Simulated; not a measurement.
# Te_F (0) in a 72-atom cell of MgF2 (P4_2/mnm), part 2 of 2

Wanted: the geometry of Te_F at charge 0 in MgF2 (P4_2/mnm), and the states that it brings. We take a cell of 72 host atoms with 1 F taken out and 1 Te put in.

Plane-wave PAW DFT, PBEsol; relaxation and single points of a defect supercell.

So far: The structure; Relaxing the atoms, PBEsol.

## Step 3: Single point on the relaxed structure

Level of this step: plane-wave PAW DFT, PBEsol; single point of a neutral defect supercell on the structure relaxed with PBEsol; PAW set soft_1.

Defect states can disperse in a cell of this size, so the energy is taken again at a 2×2×2 shifted mesh, on the relaxed structure. This run also reports how far each state near the gap is spread, and the spin density at the nuclei.

The sampling is now a 2×2×2 shifted mesh.

q0_M1.point/input.yaml

```yaml
crystal:
  checkpoint: "../q0_M1.relax.run"
  host: checkpoint
basis:
  ecutwfc: 420
  xc_grid: 2
hamiltonian:
  xc: pbesol
  pseudopotentials: { kind: paw, paw: { folder: soft_1 }, xc_functional: pbe }
kpoints:
  mp_grid: { grid: [2, 2, 2], shift: [0.5, 0.5, 0.5] }
magnetization:
  spin_polarized: true
  initial_magnetization: 1
  spin_locking: { lock_magnetization: hard }
scf:
  occupations: { method: fermi_dirac, width: 0.01 }
  max_iter: 60
output:
  forces: true
  eigenvalues: true
  charged_corrections:
    epsilon: [2.03, 2.03, 2.06]
    static_epsilon: [5.73, 5.73, 4.84]
    defect_position: [0.401731, 0.598269, 0.5]
  eigenstates: { localisation: true }
  populations: true
  efg: {}
checkpoint:
  read: "../q0_M1.relax.run"
  write: "../q0_M1.point.run"
  compress: false
  write_wavefunctions: false
  write_every: 100000
```

Launch:

```console
$ dft run input.yaml --threads 4 --pin off --max-ram 15073MiB --backend cpu --events-out ev --progress --plain --runs-dir out
```

Numbers of over 12 decimals in the logs are rounded to 6 here.

What it wrote:

```text
[...]
crystal.checkpoint: the structure is that of <dir>, a `relax` run, at its step 7: its result, under pbesol at a charge of 0 e; 72 atoms read, 0 with a starting moment; crystal.structure_sha256 for this input is
Te: output.efg is read without spin–orbit coupling, which moves field gradients at and beside such atoms by some per cent and up to a factor of two; PAW files take it under magnetization.noncollinear and magnetization.spin_orbit
[...]
Crystal: 72 atoms, lattice volume = 791.292 Å³
Basis set: ecut = 420 eV, 15483 PW (Γ), exchange–correlation on 128×128×128 points (8 copies of the dense FFT grid, shifted against one another)
Bands: 365, of which v1, the nominal top of the filled ones, is band 293 counted from 1 (292 counted from 0)
Symmetry: 1 space group operations
[...]
k-points: 4 of 8 (time reversal used)
[...]
Stability of the state it starts from, as read at its close in the collinear treatment: not read negative (Ritz values of 1 − χ₀K, real part plus size of imaginary part, from 1.0 to 2.1, by its mixing steps under no symmetry); [...]
Starting moments: Σ|m| = 1 μB on 72 of 72 sites; this step starts from the density that it was given
[...]
iter 1 solved again at ethr=5.47e-8 eV; its pass at ethr=3.10e-3 eV (dr2=3.20e-4 eV) is discarded
[...]
SCF iter   5: F=-90524.652096 eV  HF=-90524.652096 eV  |F-HF|=3.78e-10  |Δ(HF+E_count)|=   1.21e-8  Δρ=3.49e-7 (↑3.20e-7 ↓3.49e-7)  dr2=3.84e-9  dr2_m=8.53e-11  M=1.000 μB ∫|m|=1.083 μB  ethr=6.58e-12  ⟨swp⟩=3.8  Hψ=7128  notcnv=0
SCF 1 converged in 5 iterations: F = -90524.652096 eV  dr2 = 3.84e-9
[...]
SCF converged after 5 iterations
Magnetization: 1.0000 μB (293.0000 up, 292.0000 down)
Absolute magnetization: 1.0732 μB (∫|ρ↑−ρ↓|, with the PAW one-centre terms)
[...]
Per-site moments (μB) at R_I (Å): [(0.000136525, 0.815921), (-1.8178999453411668e-6, 0.802041), (3.5472770416214075e-5, 0.822333), [... 69 left out ...]
Free energy (F): -90524.652096 eV
[...]
Internal energy: -90524.652096 eV  (E = F + TS)
E sigma→0 (E₀):  -90524.652096 eV
Fermi energy:    6.472528 (↑ 8.082637, ↓ 6.472528) eV
[...]
--- Forces (eV/Å), atoms counted from 1 ---
  atom   1  Mg    -0.00064701    -0.00322628    -0.00245967
  atom   2  Mg     0.00315804    -0.00160975     0.00094171
  [... 6 atoms left out ...]
  atom   9  F     -0.00144000    -0.00255150     0.00066835
  [... 5 atoms left out ...]
  atom  15  F      0.00053559    -0.00542494     0.00197252
  [... 9 atoms left out ...]
  atom  25  Mg     0.00776135     0.00781620     0.00488450
  [... 2 atoms left out ...]
  atom  28  Te    -0.00122898     0.01055532    -0.00176757
  [... 6 atoms left out ...]
  atom  35  F     -0.00675574     0.00024964     0.00137593
  [... 12 atoms left out ...]
  atom  48  F      0.00163502    -0.00312638    -0.00010081
  [... 13 atoms left out ...]
  atom  62  Mg     0.00468247     0.00219790    -0.00557591
  [... 2 atoms left out ...]
  atom  65  F     -0.00104573    -0.00124101    -0.00178279
  [... 2 atoms left out ...]
  atom  68  Mg     0.00182317    -0.00700465     0.00208714
  [... 2 atoms left out ...]
  atom  71  F     -0.00370902     0.00088559    -0.00040613
  [... 1 atom left out ...]
  max |Σ_I F_I| component: 4.42e-6 eV/Å
--- PAW observables at the nuclei: V_zz in 10²¹ V/m², potentials from the cell's mean, atoms counted from 1 ---
  [... 16 lines on atoms farther from the defect left out ...]
  atom   9  F  V_zz =    -4.995678   η = 0.3794   by run symmetry: allowed
            electrostatic potential = -736.064210 V   contact ρ = 3115.112179 e/Å³   contact ρ_s (e/Å³): all electrons +0.152111, valence +0.184737
  [... 10 lines on atoms farther from the defect left out ...]
  atom  15  F  V_zz =    -4.993072   η = 0.3804   by run symmetry: allowed
[...]
atom  25  Mg V_zz =    -3.472220   η = 0.2908   by run symmetry: allowed
[...]
atom  28  Te V_zz =  +104.808156   η = 0.0106   by run symmetry: allowed
[...]
atom  35  F  V_zz =    -5.254381   η = 0.2445   by run symmetry: allowed
[...]
atom  48  F  V_zz =    -4.390819   η = 0.8110   by run symmetry: allowed
[...]
atom  62  Mg V_zz =    -2.092815   η = 0.5135   by run symmetry: allowed
[...]
atom  65  F  V_zz =    -4.998329   η = 0.4032   by run symmetry: allowed
[...]
atom  68  Mg V_zz =    -2.092005   η = 0.5084   by run symmetry: allowed
[...]
atom  71  F  V_zz =    -5.001360   η = 0.4047   by run symmetry: allowed
[...]
--- Band table (eV; the first three rows and the last of 8) ---
[...]
[... further k-points left out ...]
--- Löwdin populations: 72 sites ---
  site symbol       q [e]    m [muB]
     0     Mg      8.3454     0.0004
     1     Mg      8.3434    -0.0000
  [... 6 atoms left out ...]
     8      F      7.7709     0.0114
  [... 5 atoms left out ...]
    14      F      7.7707     0.0117
  [... 9 atoms left out ...]
    24     Mg      8.4006    -0.0025
  [... 2 atoms left out ...]
    27     Te     16.5840     0.8838
  [... 6 atoms left out ...]
    34      F      7.7706     0.0082
  [... 12 atoms left out ...]
    47      F      7.7797     0.0014
  [... 13 atoms left out ...]
    61     Mg      8.3996    -0.0028
  [... 2 atoms left out ...]
    64      F      7.7696     0.0129
  [... 2 atoms left out ...]
    67     Mg      8.3996    -0.0028
  [... 2 atoms left out ...]
    70      F      7.7698     0.0126
  [... 1 atom left out ...]
  spilling = 0.004311 (of n_electrons = 585.000000)
```

Wall time 3.4 min (4 threads of Arm Neoverse V1, shared host); peak memory 5.4 GiB.

Under PBEsol at a 2×2×2 shifted mesh the largest force component on this structure is 0.01 eV/Å.

From eigenstates.tsv, first k-point; energies on the run's zero. The participation number counts the atoms that a state is spread over, of 72; bands count from 0.

```tsv
spin	band	energy (eV)	occupation	participation	largest share on	share
down	286	2.347	1.00	24.8	F33	0.08
down	287	2.379	1.00	28.2	F27	0.09
down	288	2.420	1.00	20.4	F4	0.09
down	289	2.567	1.00	25.7	F23	0.07
down	290	5.591	1.00	3.6	Te28	0.50
down	291	6.130	1.00	2.9	Te28	0.57
down	292	6.814	0.00	2.4	Te28	0.64
down	293	10.274	0.00	69.7	F45	0.02
down	294	11.428	0.00	53.5	F47	0.04
down	295	11.502	0.00	57.4	F63	0.03
down	296	11.592	0.00	58.7	F6	0.03
up	287	2.367	1.00	32.1	F27	0.07
up	288	2.413	1.00	20.1	F4	0.09
up	289	2.560	1.00	25.3	F23	0.07
up	290	5.386	1.00	3.6	Te28	0.50
up	291	5.754	1.00	2.4	Te28	0.64
up	292	5.913	1.00	2.9	Te28	0.58
up	293	10.259	0.00	69.7	F45	0.02
up	294	11.418	0.00	53.6	F47	0.03
up	295	11.491	0.00	57.7	F69	0.03
up	296	11.577	0.00	59.4	F6	0.03
up	297	12.291	0.00	53.0	F12	0.04
```

Under PBEsol at the first k-point of a 2×2×2 shifted mesh, the highest filled state is spin down, spread over 3 of 72 atoms, and the lowest empty one, 0.68 eV above it, is spin down, spread over 2 of 72 atoms.

Valence electrons by atom (Löwdin), nearest atoms first, with the excess over far atoms of the same element, which can also hold differences between inequivalent host sites (the log counts sites from 0):

```tsv
atom	distance from the centre (Å)	electrons	excess
Te28	0.18	16.584	-
Mg68	2.39	8.400	0.055
Mg62	2.40	8.400	0.055
Mg25	2.58	8.401	0.056
F48	2.76	7.780	0.004
F15	2.95	7.771	-0.006
F9	2.95	7.771	-0.005
F65	2.99	7.770	-0.007
```

The largest moments in the atoms' spheres: Te28 0.29, F66 0.02, F65 0.02, F71 0.01, F15 0.01, F9 0.01 μB.

Contact couplings A = (2/3) μ0 ge μB gN μN ρs / (2S h), for each element's most abundant magnetic isotope:

```tsv
atom	isotope	distance from the centre (Å)	contact spin density (e/Å³)	A (MHz)
Te28	125Te	0.18	-0.914	192.6
F66	19F	3.26	0.232	144.7
F65	19F	2.99	0.160	100.0
F15	19F	2.95	0.157	97.8
F71	19F	2.99	0.156	97.0
F9	19F	2.95	0.152	94.8
F12	19F	3.27	0.138	85.8
F35	19F	3.09	0.0640	39.9
F29	19F	3.09	0.0613	38.2
F27	19F	3.13	0.0541	33.7
```

## Step 4: What came out

* charge: 0
* total moment: 1.00 μB, locked in the input
* energy gained in the first finished relaxation of this state as set up: 9.68 eV, from the randomly displaced start
* largest displacement from the ideal sites: 0.59 Å
* neighbours of Te28: Mg 2.42, Mg 2.51, Mg 2.51, F 2.92, F 2.97, F 2.98, F 3.01, F 3.01, F 3.02, F 3.02 Å
* move of Te28 off its site: 0.18 Å
* highest filled state at the first k-point: spin down, spread over 3 of 72 atoms
* lowest empty state at the first k-point: 0.68 eV above it, spin down, spread over 2 of 72 atoms
* largest contact hyperfine coupling: 193 MHz (125Te, Te28)

At charge 0 the cell relaxes by 9.68 eV from its start (a figure that depends in part on that start) in its first finished relaxation; after the last one (PBEsol) atoms stand up to 0.59 Å from the ideal sites; at the first k-point the highest filled state is spread over 3 of 72 atoms and the lowest empty one lies 0.68 eV above it. The energy fell by 9.681 eV from the randomly displaced start; against the sites as typed, Mg25 ends farthest off, by 0.59 Å. Keep in mind: PBEsol makes the gap too small and tends to spread out bound carriers; spin–orbit coupling, which can matter with heavy atoms, is left out.

[Logs are printed without paths, hosts, clocks, repeated set-up lines and the standing remarks that a program may print on its own settings, such as how far it seeks lower states.]

[Hosts, paths, dates, database ids (printed as entryN), source tags and the programs' standing remarks are cut or masked in the printed files.]

[A defect's name tells the site on which it was built; relaxed atoms can leave that site.]

[For some hosts the program warned that the k-mesh of the response run may be too coarse for force constants and the static dielectric constant; such warnings are not shown here.]
